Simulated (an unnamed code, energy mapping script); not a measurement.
# MnPd: exchange couplings from total energies, part 2 of 2

Wanted: the magnetic order of MnPd, its couplings and an estimate of its ordering temperature, by PBEsol.

PBEsol; plane waves, collinear spin, no spin–orbit coupling.

So far. Step 6 (Run 5 (parallel; cell C, 4 atoms)): The run ends ferromagnetic. For each magnetic atom its energy differs from the parallel run of the first cell by -0.25 meV, an error that one common reference would have brought in. Step 7 (Run 6 (compensated +−; cell C, 4 atoms)): The run ends antiferromagnetic, 131.03 meV a magnetic atom below the parallel order of its cell (energies taken at zero occupation width, not the printed F).

In doubt: warnings of the run leave room for a lower electronic state (steps 8, 10), so energies may not be the lowest and differences between runs may mislead.

### Step 8. Parallel start in cell D (4 atoms)

The parallel order again, as the reference for this cell.

This run holds the same structure in another cell (a 2.877 → 3.585 Å, b 3.585 → 4.069 Å, c 5.754 → 4.069 Å).

The input, input.yaml:

```yaml
crystal:
  lattice:
    - [0.0, 0.0, -3.585]
    - [2.877, 2.877, 0.0]
    - [2.877, -2.877, 0.0]
  atoms:
    - { symbol: Mn, position: [0.0, 0.0, 0.0], spin: 3.5 }
    - { symbol: Mn, position: [0.0, 0.5, 0.5], spin: 3.5 }
    - { symbol: Pd, position: [0.5, 0.5, 0.0] }
    - { symbol: Pd, position: [0.5, 0.0, 0.5] }
magnetization:
  spin_polarized: true
kpoints:
  mp_grid: { grid: [11, 10, 10] }
hamiltonian:
  xc: pbesol
scf:
  occupations: { method: fermi_dirac, width: 0.1 }
output:
  eigenvalues: true
```

On the command line:

```bash
$ dft run input.yaml --threads 4 --pin off --max-ram 8192MiB --backend cpu --events-out ev --progress --plain --runs-dir out
```

Numbers of over 12 decimals in the logs are rounded to 6 here.

Output:

```text
[...]
Crystal: 4 atoms, lattice volume = 59.347 Å³
Basis set: ecut = 420 eV, 1163 PW (Γ)
Bands: 44, of which v1, the nominal top of the filled ones, is band 33 counted from 1 (32 counted from 0)
Symmetry: 32 space group operations
[...]
k-points: 126 of 1100
[...]
Starting moments: Σ|m| = 7 μB on 2 of 4 sites
[...]
k-point 0 ↑: bands = [... 29 lower, 16.2311, 16.3342, 16.4149, 16.4497, 16.7247, 16.7247, 16.9160, 16.9160, ... 7 higher]
  k-point 1 ↑: bands = [... 29 lower, 16.1784, 16.2577, 16.2880, 16.3726, 16.4889, 16.7294, 16.8214, 16.9113, ... 7 higher]
  k-point 2 ↑: bands = [... 29 lower, 15.9376, 15.9839, 16.0944, 16.1569, 16.2041, 16.5591, 16.7429, 16.8659, ... 7 higher]
  k-point 125 ↓: bands = [... 29 lower, 17.4316, 17.7048, 17.7048, 18.1460, 18.1460, 19.4916, 19.4916, 19.7391, ... 7 higher]
[key lines of the parts left out:]
SCF converged after 13 iterations
Magnetization: 8.6775 μB (37.3388 up, 28.6612 down)
Free energy (F): -21551.052654 eV
Fermi energy:    17.283941 eV
```

Run time: 14 s. Hardware: 4 threads of Arm Neoverse V1, shared host; peak memory 0.74 GiB.

The run ends ferromagnetic. For each magnetic atom its energy differs from the parallel run of the first cell by -0.25 meV, an error that one common reference would have brought in.

### Step 9. Compensated +− start in cell D (4 atoms)

This order reverses 4 of the 4 neighbours at 2.88 Å, 0 of the 2 neighbours at 3.58 Å and 0 of the 4 neighbours at 4.07 Å, counted for an average magnetic atom.

input.yaml: that of step 8 with these lines changed.

```diff
@@ -7,3 +7,3 @@
     - { symbol: Mn, position: [0.0, 0.0, 0.0], spin: 3.5 }
-    - { symbol: Mn, position: [0.0, 0.5, 0.5], spin: 3.5 }
+    - { symbol: Mn, position: [0.0, 0.5, 0.5], spin: -3.5 }
     - { symbol: Pd, position: [0.5, 0.5, 0.0] }
```

Output:

```text
[...]
Crystal: 4 atoms, lattice volume = 59.347 Å³
Basis set: ecut = 420 eV, 1163 PW (Γ)
Bands: 44, of which v1, the nominal top of the filled ones, is band 33 counted from 1 (32 counted from 0)
Symmetry: 16 space group operations
[...]
k-points: 126 of 1100
[...]
Starting moments: Σ|m| = 7 μB on 2 of 4 sites
[...]
k-point 0 ↑: bands = [... 29 lower, 16.6211, 16.7552, 16.7552, 18.6350, 18.6350, 18.6974, 18.9358, 19.0140, ... 7 higher]
  k-point 1 ↑: bands = [... 29 lower, 16.3486, 16.5807, 16.7556, 18.0417, 18.4510, 18.8044, 18.9796, 19.2846, ... 7 higher]
  k-point 2 ↑: bands = [... 29 lower, 16.1055, 16.1460, 16.7567, 17.0120, 18.2952, 18.7310, 18.8775, 18.9064, ... 7 higher]
  k-point 125 ↓: bands = [... 29 lower, 16.2823, 16.5878, 17.0453, 17.1548, 17.1548, 17.5093, 18.4928, 18.4928, ... 7 higher]
[key lines of the parts left out:]
SCF converged after 12 iterations
Magnetization: 0.0000 μB (33.0000 up, 33.0000 down)
Free energy (F): -21551.601635 eV
Fermi energy:    17.657086 eV
```

It took 8.8 s on 4 threads; peak memory 0.71 GiB; 33 s of CPU time.

The run ends antiferromagnetic, 283.68 meV a magnetic atom below the parallel order of its cell (energies taken at zero occupation width, not the printed F).

### Step 10. Parallel start in cell E (4 atoms)

The parallel order again, as the reference for this cell.

This run holds the same structure in another cell (a 3.585 → 2.877 Å, b 4.069 → 4.597 Å, c 4.069 → 4.597 Å, α 90.0 → 102.5°).

input.yaml, the sections that differ from step 9:

```yaml
crystal:
  lattice:
    - [-2.877, 0.0, 0.0]
    - [0.0, 2.877, 3.585]
    - [0.0, 2.877, -3.585]
  atoms:
    - { symbol: Mn, position: [0.0, 0.0, 0.0], spin: 3.5 }
    - { symbol: Mn, position: [0.0, 0.5, 0.5], spin: 3.5 }
    - { symbol: Pd, position: [0.5, 0.5, 0.0] }
    - { symbol: Pd, position: [0.5, 0.0, 0.5] }
kpoints:
  mp_grid: { grid: [13, 9, 9] }
# magnetization, hamiltonian, scf, output: as in step 9
```

Output:

```text
[...]
Crystal: 4 atoms, lattice volume = 59.347 Å³
Basis set: ecut = 420 eV, 1155 PW (Γ)
Bands: 44, of which v1, the nominal top of the filled ones, is band 33 counted from 1 (32 counted from 0)
Symmetry: 16 space group operations
[...]
k-points: 175 of 1053
[...]
Starting moments: Σ|m| = 7 μB on 2 of 4 sites
[...]
k-point 0 ↑: bands = [... 29 lower, 15.8165, 16.1039, 16.2316, 16.4482, 16.6696, 16.6742, 16.7243, 16.7249, ... 7 higher]
  k-point 1 ↑: bands = [... 29 lower, 15.6834, 15.7949, 16.1220, 16.3779, 16.5132, 16.5609, 16.5933, 16.6698, ... 7 higher]
  k-point 2 ↑: bands = [... 29 lower, 15.1150, 15.5777, 15.7403, 16.0266, 16.1148, 16.1329, 16.3754, 16.6386, ... 7 higher]
  k-point 174 ↓: bands = [... 29 lower, 18.1283, 18.1548, 18.6074, 18.7626, 19.4833, 19.6740, 19.7283, 19.9227, ... 7 higher]
[key lines of the parts left out:]
SCF converged after 13 iterations
Magnetization: 8.6864 μB (37.3432 up, 28.6568 down)
Free energy (F): -21551.052300 eV
Fermi energy:    17.282425 eV
```

The job ended after 23 s (4 threads; peak memory 0.89 GiB).

The run ends ferromagnetic. For each magnetic atom its energy differs from the parallel run of the first cell by -0.15 meV, an error that one common reference would have brought in.

### Step 11. Order 10: compensated +−, cell E of 4 atoms

This order reverses 2 of the 4 neighbours at 2.88 Å, 2 of the 2 neighbours at 3.58 Å and 4 of the 4 neighbours at 4.07 Å, counted for an average magnetic atom.

input.yaml: that of step 10 with these lines changed.

```diff
@@ -7,3 +7,3 @@
     - { symbol: Mn, position: [0.0, 0.0, 0.0], spin: 3.5 }
-    - { symbol: Mn, position: [0.0, 0.5, 0.5], spin: 3.5 }
+    - { symbol: Mn, position: [0.0, 0.5, 0.5], spin: -3.5 }
     - { symbol: Pd, position: [0.5, 0.5, 0.0] }
```

Output:

```text
[...]
Crystal: 4 atoms, lattice volume = 59.347 Å³
Basis set: ecut = 420 eV, 1155 PW (Γ)
Bands: 44, of which v1, the nominal top of the filled ones, is band 33 counted from 1 (32 counted from 0)
Symmetry: 8 space group operations
[...]
k-points: 175 of 1053
[...]
Starting moments: Σ|m| = 7 μB on 2 of 4 sites
[...]
k-point 0 ↑: bands = [... 29 lower, 16.4453, 16.5606, 16.7247, 17.0202, 17.3361, 18.0842, 18.5415, 19.0407, ... 7 higher]
  k-point 1 ↑: bands = [... 29 lower, 16.1594, 16.4951, 16.6911, 16.7021, 17.3942, 18.0508, 18.5912, 19.1292, ... 7 higher]
  k-point 2 ↑: bands = [... 29 lower, 15.7140, 15.8627, 16.2508, 16.6641, 17.5497, 17.9300, 18.5718, 19.2764, ... 7 higher]
  k-point 174 ↓: bands = [... 29 lower, 16.5132, 16.6933, 16.8590, 17.5004, 18.2704, 18.5231, 18.8087, 18.9262, ... 7 higher]
[key lines of the parts left out:]
SCF converged after 11 iterations
Magnetization: 0.0000 μB (33.0000 up, 33.0000 down)
Free energy (F): -21551.100064 eV
Fermi energy:    17.405611 eV
```

Wall time 12 s (4 threads); peak memory 0.84 GiB; 46 s of CPU time.

The run ends antiferromagnetic, 17.99 meV a magnetic atom below the parallel order of its cell (energies taken at zero occupation width, not the printed F).

### Step 12. Mapping onto a Heisenberg model

Each energy difference is a sum of couplings weighted by the pairs that the order reverses. A few near shells are fitted to the differences by least squares. Energies are those extrapolated to zero occupation width, not the free energies F.

Energies from the parallel order of the same cell:

```csv
order,atoms,energy (meV a magnetic atom),moments (μB),moments kept as typed,"opposed neighbours at 2.88, 3.58, 4.07 Å"
parallel in cell A,4,0.00,3.86,yes,"0, 0, 0"
compensated +− in cell A,4,-181.06,3.80,yes,"4, 2, 0"
parallel in cell B,4,0.00,3.86,yes,"0, 0, 0"
compensated +− in cell B,4,20.25,3.87,yes,"0, 2, 0"
parallel in cell C,4,0.00,3.86,yes,"0, 0, 0"
compensated +− in cell C,4,-131.03,3.82,yes,"2, 0, 4"
parallel in cell D,4,0.00,3.86,yes,"0, 0, 0"
compensated +− in cell D,4,-283.68,3.81,yes,"4, 0, 0"
parallel in cell E,4,0.00,3.87,yes,"0, 0, 0"
compensated +− in cell E,4,-17.99,3.83,yes,"2, 2, 4"
```

The Heisenberg fit (each pair counts twice, positive J is ferromagnetic):

```csv
pair,distance (Å),neighbours,J (meV)
Mn–Mn,2.88,4,-30.9
Mn–Mn,3.58,2,18.9
Mn–Mn,4.07,4,4.28
Mn–Mn,4.60,8,-2.87
```

These orders cannot tell some unfitted shells from fitted ones: the value at 2.88 Å holds J(2.88) + 2 J(6.43), the value at 3.58 Å holds J(3.58) + 4 J(6.78) and the value at 4.60 Å holds J(4.60) + 2 J(7.36); other unfitted shells add to the values wholly or in part.

Adding the shell at 5.42 Å gives -30, 22, 4.6, -2.6 and -1.6 meV and a mean-field temperature of 1477 K, an exact solve that tests nothing.

In mean field these couplings order at 1558 K, at q = (0.50, 0.50, 0.00) in fractions of the conventional cell's reciprocal vectors, and give a Curie–Weiss temperature of -709 K.

### Step 13. Monte Carlo

Mean field ignores fluctuations and overstates the ordering temperature, so the model is also sampled. The heat capacity peaks where order sets in.

Classical unit spins with these couplings on 8×8×8 copies of a cell that holds the lowest order (1024 spins), heat-bath sweeps, cooled from random directions, 883 sweeps to settle and 2649 measured at each temperature, averaged over 4 runs.

```csv
T (K),order along the lowest pattern,net moment,heat capacity (k_B a spin)
187,0.95,0.01,1.03
320,0.90,0.01,1.12
519,0.83,0.01,1.22
652,0.78,0.01,1.30
785,0.72,0.02,1.37
984,0.59,0.02,1.81
1116,0.46,0.02,2.16
1249,0.21,0.02,1.48
1382,0.11,0.02,0.63
1581,0.07,0.02,0.35
1714,0.06,0.02,0.26
```

The smoothed heat capacity peaks at 1127 K.

### Step 14. Against another level

The first set of orders, under PBE, took 7.9 min of CPU time summed over its finished orders (seed run apart), these 8.4 min.

```csv
quantity,this set,first set
"J at 2.88 Å, meV",-30.9,-30.4
"J at 3.58 Å, meV",18.9,18.8
"J at 4.07 Å, meV",4.28,4.38
"J at 4.60 Å, meV",-2.87,-2.75
"ordering temperature, mean field, K",1558,1537
"heat-capacity peak, Monte Carlo, K",1127,1115
```

The coupling that led in the first set goes from -30.4 to -30.9 meV.

### Step 15. What came out

```
lowest order tried                                              : compensated +− in cell D
largest fitted value (a combination of shells), Mn–Mn at 2.88 Å : -30.9 meV
ordering temperature, mean field                                : 1558 K
heat-capacity peak, Monte Carlo                                 : 1127 K
```

In words: Of the orders tried, MnPd prefers the order “compensated +− in cell D” under PBEsol, with 4 of 4 neighbours at 2.88 Å, 0 of 2 neighbours at 3.58 Å and 0 of 4 neighbours at 4.07 Å opposed, and the heat capacity of the fitted model peaks near 1127 K (Monte Carlo, classical spins). The coupling at 2.88 Å is 1.0 times that of the first set, at 1.1 times the CPU time. The largest fitted value is -31 meV, at 2.88 Å. It is a combination of shells that these orders cannot split, so neither its size nor its sign can be laid on that pair alone. The orders also reverse pairs at 5.42 Å, which are not fitted, so the fitted values hold their part too. No fitted order reverses the pairs at 5.75 Å, so their coupling is unknown and is set to zero in the model. With 5 differences for 4 couplings the fit misses by 19 meV at most, which is not small: farther shells, terms beyond the Heisenberg form or the mesh can cause that. In the fitted orders moments change by up to 1.7 % against the parallel run of the same cell, so their size stays put. Every order is gapless on its mesh at this level. In a metal exchange reaches farther, and a short model of fixed moments is less apt. Monte Carlo puts the peak at 0.72 of the mean-field temperature, since mean field leaves out fluctuations. In tests on simple cubic and body-centred models such peaks lay 5 to 6 % under the bulk value.

Computed beside measured:

| quantity | measured | PBEsol, Monte Carlo |
| --- | --- | --- |
| ordering temperature (spin model) (K) | 780 | 1127 (+44.4 %) |

Measured values from arxiv:2003.11569 (2020).

**Verdict.** The ordering temperature is off by +44.4 %. No cell relaxation is part of this session.

[Logs and program files are shortened in this print: banners, set-up blocks, solver, clock and traceback lines can be left out without a mark of their own.]

[Logs are printed without paths, hosts, clocks, repeated set-up lines and the standing remarks that a program may print on its own settings, such as how far it seeks lower states.]

[Hosts, paths, dates, database ids (printed as entryN), source tags and the programs' standing remarks are cut or masked in the printed files.]

[Where a cell is said to come from a database of computed structures, the database is the Materials Project.]
